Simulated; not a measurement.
# Te_O (0) in a 81-atom cell of Li2O (Fm-3m)

One charge state (0) of a substitutional impurity in Li2O (Fm-3m), run in a cell of 81 host atoms with 1 O taken out and 1 Te put in.

Calculated with an electronic-structure code; plane-wave PAW DFT, PBEsol; relaxation and single points of a defect supercell.

### 1. The structure

The cell holds 81 atoms: 54 Li, 26 O and 1 Te. Its edges and angles: a = 9.712 Å, b = 9.712 Å, c = 9.712 Å, α = 60.0°, β = 60.0°, γ = 60.0°. It derives from Li2O (space group Fm-3m). Nearest the centre at fractional (0.667, 0.333, 0.667): Te72 at 0.00 Å, Li62 at 1.98 Å, Li44 at 1.98 Å, Li58 at 1.98 Å, Li40 at 1.98 Å, Li31 at 1.98 Å, Li68 at 1.98 Å, Li34 at 1.98 Å.

As a file:

```xyz
81
Lattice="0.0000 6.8672 6.8672 6.8672 0.0000 6.8672 6.8672 6.8672 0.0000" Properties=species:S:1:pos:R:3 pbc="T T T"
Li    3.4336    3.4336    3.4336
Li    1.1445    1.1445    1.1445
O     0.0000    0.0000    0.0000
Li    5.7227    5.7227    3.4336
Li    3.4336    3.4336    1.1445
O     2.2891    2.2891    0.0000
Li    8.0117    8.0117    3.4336
Li    5.7227    5.7227    1.1445
O     4.5781    4.5781    0.0000
Li    5.7227    3.4336    5.7227
Li    3.4336    1.1445    3.4336
O     2.2891    0.0000    2.2891
Li    8.0117    5.7227    5.7227
Li    5.7227    3.4336    3.4336
O     4.5781    2.2891    2.2891
Li   10.3008    8.0117    5.7227
Li    8.0117    5.7227    3.4336
O     6.8672    4.5781    2.2891
Li    8.0117    3.4336    8.0117
Li    5.7227    1.1445    5.7227
O     4.5781    0.0000    4.5781
Li   10.3008    5.7227    8.0117
Li    8.0117    3.4336    5.7227
O     6.8672    2.2891    4.5781
Li   12.5898    8.0117    8.0117
Li   10.3008    5.7227    5.7227
O     9.1563    4.5781    4.5781
Li    3.4336    5.7227    5.7227
Li    1.1445    3.4336    3.4336
O     0.0000    2.2891    2.2891
Li    5.7227    8.0117    5.7227
Li    3.4336    5.7227    3.4336
O     2.2891    4.5781    2.2891
Li    8.0117   10.3008    5.7227
Li    5.7227    8.0117    3.4336
O     4.5781    6.8672    2.2891
Li    5.7227    5.7227    8.0117
Li    3.4336    3.4336    5.7227
O     2.2891    2.2891    4.5781
Li    8.0117    8.0117    8.0117
Li    5.7227    5.7227    5.7227
O     4.5781    4.5781    4.5781
Li   10.3008   10.3008    8.0117
Li    8.0117    8.0117    5.7227
O     6.8672    6.8672    4.5781
Li    8.0117    5.7227   10.3008
Li    5.7227    3.4336    8.0117
O     4.5781    2.2891    6.8672
Li   10.3008    8.0117   10.3008
Li    8.0117    5.7227    8.0117
O     6.8672    4.5781    6.8672
Li   12.5898   10.3008   10.3008
Li   10.3008    8.0117    8.0117
O     9.1563    6.8672    6.8672
Li    3.4336    8.0117    8.0117
Li    1.1445    5.7227    5.7227
O     0.0000    4.5781    4.5781
Li    5.7227   10.3008    8.0117
Li    3.4336    8.0117    5.7227
O     2.2891    6.8672    4.5781
Li    8.0117   12.5898    8.0117
Li    5.7227   10.3008    5.7227
O     4.5781    9.1563    4.5781
Li    5.7227    8.0117   10.3008
Li    3.4336    5.7227    8.0117
O     2.2891    4.5781    6.8672
Li    8.0117   10.3008   10.3008
Li    5.7227    8.0117    8.0117
O     4.5781    6.8672    6.8672
Li   10.3008   12.5898   10.3008
Li    8.0117   10.3008    8.0117
Te    6.8672    9.1563    6.8672
Li    8.0117    8.0117   12.5898
Li    5.7227    5.7227   10.3008
O     4.5781    4.5781    9.1563
Li   10.3008   10.3008   12.5898
Li    8.0117    8.0117   10.3008
O     6.8672    6.8672    9.1563
Li   12.5898   12.5898   12.5898
Li   10.3008   10.3008   10.3008
O     9.1563    9.1563    9.1563
```

The host's dielectric constants go in as inputs: 2.94 for the electrons alone, 7.44 with the ions, from a response run on this crystal (DFPT, PBEsol) at that run's own cell.

The cell's shortest repeat is 9.7 Å.

### 2. Geometry, PBEsol

Random displacements of about 0.05 Å break the site symmetry at the start, so that the relaxation can reach a distorted minimum if there is one. Forces are taken at one point at (¼, ¼, ¼).

Contents of q0.relax/input.yaml:

```yaml
crystal:
  lattice:
    - [0.0, 2.28906309, 2.28906309]
    - [2.28906309, 0.0, 2.28906309]
    - [2.28906309, 2.28906309, 0.0]
  atoms:
    - { symbol: Li, position: [0.75, 0.75, 0.75] }
    - { symbol: Li, position: [0.25, 0.25, 0.25] }
    - { symbol: O, position: [0.0, 0.0, 0.0] }
  supercell: [3, 3, 3]
  defects: [{ substitution: { at: 71, symbol: Te } }]
basis:
  ecutwfc: 420
  xc_grid: 2
hamiltonian:
  xc: pbesol
  pseudopotentials: { kind: paw, paw: { folder: soft_1 }, xc_functional: pbe }
kpoints:
  mp_grid: { grid: [1, 1, 1], shift: [0.25, 0.25, 0.25] }
scf:
  occupations: { method: fixed }
  max_iter: 80
output:
  forces: true
  charged_corrections: { epsilon: 2.94, static_epsilon: 7.44 }
relax:
  f_tol: 0.02
  max_steps: 80
  random_displacement: { amplitude: 0.05, seed: 891 }
checkpoint:
  write: "../q0.relax.run"
  compress: false
  write_wavefunctions: true
  write_every: 100000
```

The run is started by

```console
dft run input.yaml --threads 4 --pin off --max-ram 7536MiB --backend cpu --events-out ev --progress --plain --runs-dir out
```

Numbers of over 12 decimals in the logs are rounded to 6 here.

What it wrote:

```text
[... repeated set-up lines and file paths are left out, and long positions are rounded to six places ...]
Engine: dft, aarch64-unknown-linux-gnu
Pseudopotentials: kind: paw
Pseudopotential: Li, paw, valence charge 3, recommended cutoff 420 eV (normal), soft_1/Li.paw
Pseudopotential: O, paw, valence charge 6, recommended cutoff 420 eV (normal), soft_1/O.paw
Pseudopotential: Te, paw, valence charge 16, recommended cutoff 420 eV (normal), soft_1/Te.paw
Functional definition: PBEsol
  exchange = pbesol_x
  correlation = pbesol_c
Crystal: 81 atoms, lattice volume = 647.690 Å³
Basis set: ecut = 420 eV, 12627 PW (Γ), exchange–correlation on 144×144×144 points (8 copies of the dense FFT grid, shifted against one another)
Bands: 248, of which v1, the nominal top of the filled ones, is band 167 counted from 1 (166 counted from 0)
Symmetry: 1 space group operations
k-points: 1
Non-local potential: Li, projectors of the file, l = 0: 3, l = 1: 2, l = 2: 1
Non-local potential: O, projectors of the file, l = 0: 2, l = 1: 2, l = 2: 1
Non-local potential: Te, projectors of the file, l = 0: 2, l = 1: 2, l = 2: 2, l = 3: 1
PAW form: soft (Blöchl's): semilocal exchange-correlation on the pseudo side does not see the compensation charge
PAW frozen core: O, regenerated for the run's functional, and the local potential with it (the file was generated under x = pbe(κ = 0.804, μ = 0.219515), c = pbe(β = 0.066725))
PAW frozen core: Te, regenerated for the run's functional, and the local potential with it (the file was generated under x = pbe(κ = 0.804, μ = 0.219515), c = pbe(β = 0.066725))
PAW one-centre angular grid: Li, 110 points (default); XC on 64 Gauss nodes
PAW one-centre angular grid: O, 110 points (default); XC on 64 Gauss nodes
PAW one-centre angular grid: Te, 590 points (default); XC on 64 Gauss nodes
Initial density: superposition of atomic densities (chi_scale 0.1, normalization cell, long waves kept (reshape's long-wave potential 0.33 eV rms))
Initial wavefunctions: pseudopotential atomic-orbital guess
Functional: x = pbesol(κ = 0.804, μ = 0.123457), c = pbesol(β = 0.046)
SCF iter   1: F=—  HF=-32519.757921 eV  |F-HF|=—  |Δ(HF+E_count)|=         —  Δρ=5.80e-2  dr2=2.89e1  ethr=3.10e-3  ⟨swp⟩=6.0  Hψ=809  notcnv=0  defer=79
preconditioner: auto → Resta (q_TF=auto, 2.443 Å⁻¹)  ε∞=3.0  [insulator: Δε(μ)=2.853 eV  Ē_g=15.267 eV  n_scr=168 (ndim 8)  ℏωp=21.4 eV  f_vac=0.000  ε∞_Penn≈3.0]
SCF iter   2: F=—  HF=-32514.632902 eV  |F-HF|=—  |Δ(HF+E_count)|=    5.13e0  Δρ=3.00e-2  dr2=7.76e0  ethr=3.10e-3  ⟨swp⟩=4.0  Hψ=379  notcnv=0  defer=79
SCF iter   3: F=—  HF=-32514.449766 eV  |F-HF|=—  |Δ(HF+E_count)|=   1.83e-1  Δρ=2.37e-2  dr2=2.49e0  ethr=2.32e-3  ⟨swp⟩=4.0  Hψ=355  notcnv=0  defer=78
SCF iter   4: F=—  HF=-32513.936752 eV  |F-HF|=—  |Δ(HF+E_count)|=   5.13e-1  Δρ=3.57e-3  dr2=9.35e-2  ethr=7.46e-4  ⟨swp⟩=3.0  Hψ=344  notcnv=0  defer=79
SCF iter   5: F=—  HF=-32513.963567 eV  |F-HF|=—  |Δ(HF+E_count)|=   2.68e-2  Δρ=1.64e-3  dr2=1.61e-2  ethr=2.80e-5  ⟨swp⟩=3.0  Hψ=261  notcnv=0  defer=79
SCF iter   6: F=—  HF=-32513.965905 eV  |F-HF|=—  |Δ(HF+E_count)|=   2.34e-3  Δρ=1.01e-3  dr2=5.23e-3  ethr=4.82e-6  ⟨swp⟩=3.0  Hψ=285  notcnv=0  defer=79
SCF iter   7: F=—  HF=-32513.965843 eV  |F-HF|=—  |Δ(HF+E_count)|=   6.22e-5  Δρ=1.32e-4  dr2=7.49e-5  ethr=1.57e-6  ⟨swp⟩=2.0  Hψ=334  notcnv=0  defer=79
SCF iter   8: F=—  HF=-32513.965937 eV  |F-HF|=—  |Δ(HF+E_count)|=   9.40e-5  Δρ=9.55e-5  dr2=4.51e-5  ethr=2.99e-9  ⟨swp⟩=6.0  Hψ=755  notcnv=0
SCF iter   9: F=-32513.965929 eV  HF=-32513.965929 eV  |F-HF|=1.19e-7  |Δ(HF+E_count)|=   8.01e-6  Δρ=1.19e-5  dr2=7.35e-7  ethr=2.99e-9  ⟨swp⟩=3.0  Hψ=681  notcnv=0
SCF 1 converged in 9 iterations: F = -32513.965929 eV  dr2 = 7.35e-7
  greatest PAW one-centre occupation: 1.001 electrons in one spin orbital (limit 2), on the Li atom at site 70 (counted from 0), in its partial waves of l = 0
relax step   1: F+E_penalty+E_count = -32513.96592917 eV  Δ(F+E_penalty+E_count) = +0.000e0 eV  max|allowed force component| = 4.793e0 eV/Å  Δτ_max = 0.0000 Å  (9 SCF iters, dr2 threshold 1.00e-5 eV, accepted)
[... the SCF cycles and remarks between the steps are left out from here to the last step ...]
relax step   2: F+E_penalty+E_count = -32520.29134908 eV  Δ(F+E_penalty+E_count) = -6.325e0 eV  max|allowed force component| = 1.899e0 eV/Å  Δτ_max = 0.1968 Å  (7 SCF iters, dr2 threshold 1.00e-4 eV, accepted)
relax step   3: F+E_penalty+E_count = -32522.24409898 eV  Δ(F+E_penalty+E_count) = -1.953e0 eV  max|allowed force component| = 1.695e-1 eV/Å  Δτ_max = 0.2000 Å  (7 SCF iters, dr2 threshold 1.00e-4 eV, accepted)
relax step   4: F+E_penalty+E_count = -32522.29626765 eV  Δ(F+E_penalty+E_count) = -5.217e-2 eV  max|allowed force component| = 3.606e-2 eV/Å  Δτ_max = 0.0260 Å  (6 SCF iters, dr2 threshold 1.80e-6 eV, accepted)
relax step   5: F+E_penalty+E_count = -32522.29043520 eV  Δ(F+E_penalty+E_count) = +5.832e-3 eV  max|allowed force component| = 4.300e-2 eV/Å  Δτ_max = 0.0130 Å  (7 SCF iters, rejected (line search))
SCF iter   1: F=—  HF=-32522.296493 eV  |F-HF|=—  |Δ(HF+E_count)|=         —  Δρ=8.63e-4  dr2=2.68e-3  ethr=8.55e-6  ⟨swp⟩=5.0  Hψ=424  notcnv=0  defer=78
SCF iter   2: F=—  HF=-32522.296877 eV  |F-HF|=—  |Δ(HF+E_count)|=   3.83e-4  Δρ=4.60e-4  dr2=8.44e-4  ethr=8.04e-7  ⟨swp⟩=1.0  Hψ=256  notcnv=0  defer=78
SCF iter   3: F=—  HF=-32522.297018 eV  |F-HF|=—  |Δ(HF+E_count)|=   1.41e-4  Δρ=1.57e-4  dr2=1.24e-4  ethr=2.53e-7  ⟨swp⟩=2.0  Hψ=265  notcnv=0  defer=77
SCF iter   4: F=—  HF=-32522.296988 eV  |F-HF|=—  |Δ(HF+E_count)|=   3.00e-5  Δρ=2.93e-5  dr2=3.35e-6  ethr=3.70e-8  ⟨swp⟩=2.0  Hψ=265  notcnv=0  defer=77
SCF iter   5: F=—  HF=-32522.297490 eV  |F-HF|=—  |Δ(HF+E_count)|=   5.02e-4  Δρ=8.55e-6  dr2=2.96e-7  ethr=1.00e-9  ⟨swp⟩=2.0  Hψ=325  notcnv=0  defer=77
SCF iter   6: F=-32522.297490 eV  HF=-32522.297490 eV  |F-HF|=6.35e-8  |Δ(HF+E_count)|=   1.49e-7  Δρ=4.36e-6  dr2=9.01e-8  ethr=2.99e-11  ⟨swp⟩=4.0  Hψ=697  notcnv=0
SCF 6 converged in 6 iterations: F = -32522.297490 eV  dr2 = 9.01e-8
relax step   6: F+E_penalty+E_count = -32522.29749016 eV  Δ(F+E_penalty+E_count) = -1.223e-3 eV  max|allowed force component| = 4.820e-3 eV/Å  Δτ_max = 0.0047 Å  (6 SCF iters, accepted)
NSCF: frozen V_eff on 1 k-points
the band table was solved once a step of the walk had ended and its energy, with any forces and stress, was formed, with the checks that follow a solve (1217 applications of the Hamiltonian). They found nothing against the state; [...]
SCF converged after 6 iterations
Free energy (F): -32522.297490 eV
Harris-Foulkes:  -32522.297490 eV  (|F-HF|=6.35e-8)
Internal energy: -32522.297490 eV  (E = F + TS)
E sigma→0 (E₀):  -32522.297490 eV
Fermi energy:    4.731143 eV
--- Per-component energies (eV) ---
  E_band       = -4736.368464
  E_kinetic    = 5560.085095
  E_local      = -16486.798072  (includes V_loc(G=0)·N_el)
  E_nonlocal   = 414.203254
  E_hartree    = 5688.551949
  E_xc         = -2501.823459
  E_vxc        = -3167.219288  (∫ρ·V_xc dr)
  E_paw        = -9910.504162  (= ΣΔE_a)
  E_vpaw       = -2433.773297  (= ΣTr[D̂ρ^β])
  E_aug_tail   = 0.035805  (compensation charges beyond the density's cutoff)
  E_ewald      = -15287.340197
  E_core_change = 1.292297  (= ΣΔE_core)
  E_smearing   = -0.000000  (= −TS)
  E_closure    = -0.000000  (closes the sum)
  Σ components = -32522.297490   (vs F -32522.297490, Δ=0.00e0)
--- Forces (eV/Å), atoms counted from 1 ---
  atom   1  Li     0.00093056     0.00104380    -0.00048060
  atom   2  Li     0.00061802     0.00022901    -0.00162760
  [... 28 atoms left out ...]
  atom  31  Li     0.00119689     0.00283304     0.00164677
  [... 2 atoms left out ...]
  atom  34  Li    -0.00264033    -0.00074690     0.00175329
  [... 5 atoms left out ...]
  atom  40  Li    -0.00157643     0.00192556    -0.00173718
  [... 3 atoms left out ...]
  atom  44  Li    -0.00108397     0.00010920     0.00481953
  [... 13 atoms left out ...]
  atom  58  Li     0.00178072    -0.00238842    -0.00036504
  [... 3 atoms left out ...]
  atom  62  Li     0.00311621    -0.00091753    -0.00045231
  [... 3 atoms left out ...]
  atom  66  O     -0.00184791    -0.00293787    -0.00049762
  [... 1 atom left out ...]
  atom  68  Li     0.00063048     0.00124032    -0.00107349
  [... 2 atoms left out ...]
  atom  71  Li     0.00012643    -0.00405094    -0.00110016
  atom  72  Te    -0.00339974     0.00325741    -0.00075087
  [... 9 atoms left out ...]
  max |Σ_I F_I| component: 6.09e-6 eV/Å
--- Band table (eV) ---
  k-point 0: bands = ["-38.9644", "-38.9062", "-38.8970", "-38.8965", [... 240 left out ...] "16.5838", "16.6068", "16.6072", "16.8224"]
--- Relaxed structure (6 steps of the walk, 5 accepted, 0 SCFs on fresh bases) ---
  F+E_penalty+E_count = -32522.29749016 eV   max|allowed force component| = 4.820e-3 eV/Å
  atoms:
    - { symbol: Li, position: [0.249747, 0.249973, 0.248547] }
    - { symbol: Li, position: [0.084665, 0.080506, 0.083476] }
    [... 28 atoms left out ...]
    - { symbol: Li, position: [0.568265, 0.234069, 0.567122] }
    [... 2 atoms left out ...]
    - { symbol: Li, position: [0.568161, 0.234008, 0.961865] }
    [... 5 atoms left out ...]
    - { symbol: Li, position: [0.568175, 0.628851, 0.567002] }
    [... 3 atoms left out ...]
    - { symbol: Li, position: [0.371082, 0.431600, 0.764951] }
    [... 13 atoms left out ...]
    - { symbol: Li, position: [0.962930, 0.233962, 0.567082] }
    [... 3 atoms left out ...]
    - { symbol: Li, position: [0.766037, 0.037074, 0.764670] }
    [... 3 atoms left out ...]
    - { symbol: O, position: [0.667089, 0.332795, 0.009116] }
    [... 1 atom left out ...]
    - { symbol: Li, position: [0.765989, 0.431699, 0.370044] }
    [... 2 atoms left out ...]
    - { symbol: Li, position: [0.766033, 0.431517, 0.764740] }
    - { symbol: Te, position: [0.666962, 0.332995, 0.665937] }
    [... 9 atoms left out ...]
```

Run time: 52 s. Hardware: 4 threads of Arm Neoverse V1, shared host; peak memory 1.3 GiB; 3.2 min of CPU time.

The steps of the relaxation:

```csv
step,energy less that of the first step (eV),largest force component (eV/Å)
1,0.0000,4.7928
2,-6.3254,1.8987
3,-8.2782,0.1695
4,-8.3303,0.0361
5,-8.3245,0.0430
6,-8.3316,0.0048
```

Relaxation step 5 was tried and not accepted.

The atoms that moved most (Å, from the sites as typed, ahead of the random displacement, the mean shift of all atoms taken out):

```csv
atom,dx,dy,dz,length
Li71,0.212,0.213,0.212,0.368
Li31,-0.212,-0.213,-0.212,0.368
Li44,0.214,-0.208,-0.210,0.365
Li40,0.209,-0.214,0.209,0.365
Li34,0.209,0.208,-0.214,0.364
Li68,-0.208,-0.208,0.213,0.364
Li58,-0.213,0.208,0.208,0.363
Li62,-0.208,0.213,-0.207,0.363
```

The largest force component ends at 0.0048 eV/Å, within the tolerance of 0.02 eV/Å. The energy fell by 8.33 eV, counted from the randomly displaced start.

Neighbours of Te72 at the end:

```csv
atom,distance (Å)
Li40,2.346
Li44,2.346
Li68,2.346
Li62,2.347
Li34,2.347
Li58,2.347
Li71,2.350
Li31,2.351
```

[end of part 1 of 2]

[Logs are printed without paths, hosts, clocks, repeated set-up lines and the standing remarks that a program may print on its own settings, such as how far it seeks lower states.]

[Hosts, paths, dates, database ids (printed as entryN), source tags and the programs' standing remarks are cut or masked in the printed files.]

[A defect's name tells the site on which it was built; relaxed atoms can leave that site.]

[For some hosts the program warned that the k-mesh of the response run may be too coarse for force constants and the static dielectric constant; such warnings are not shown here.]
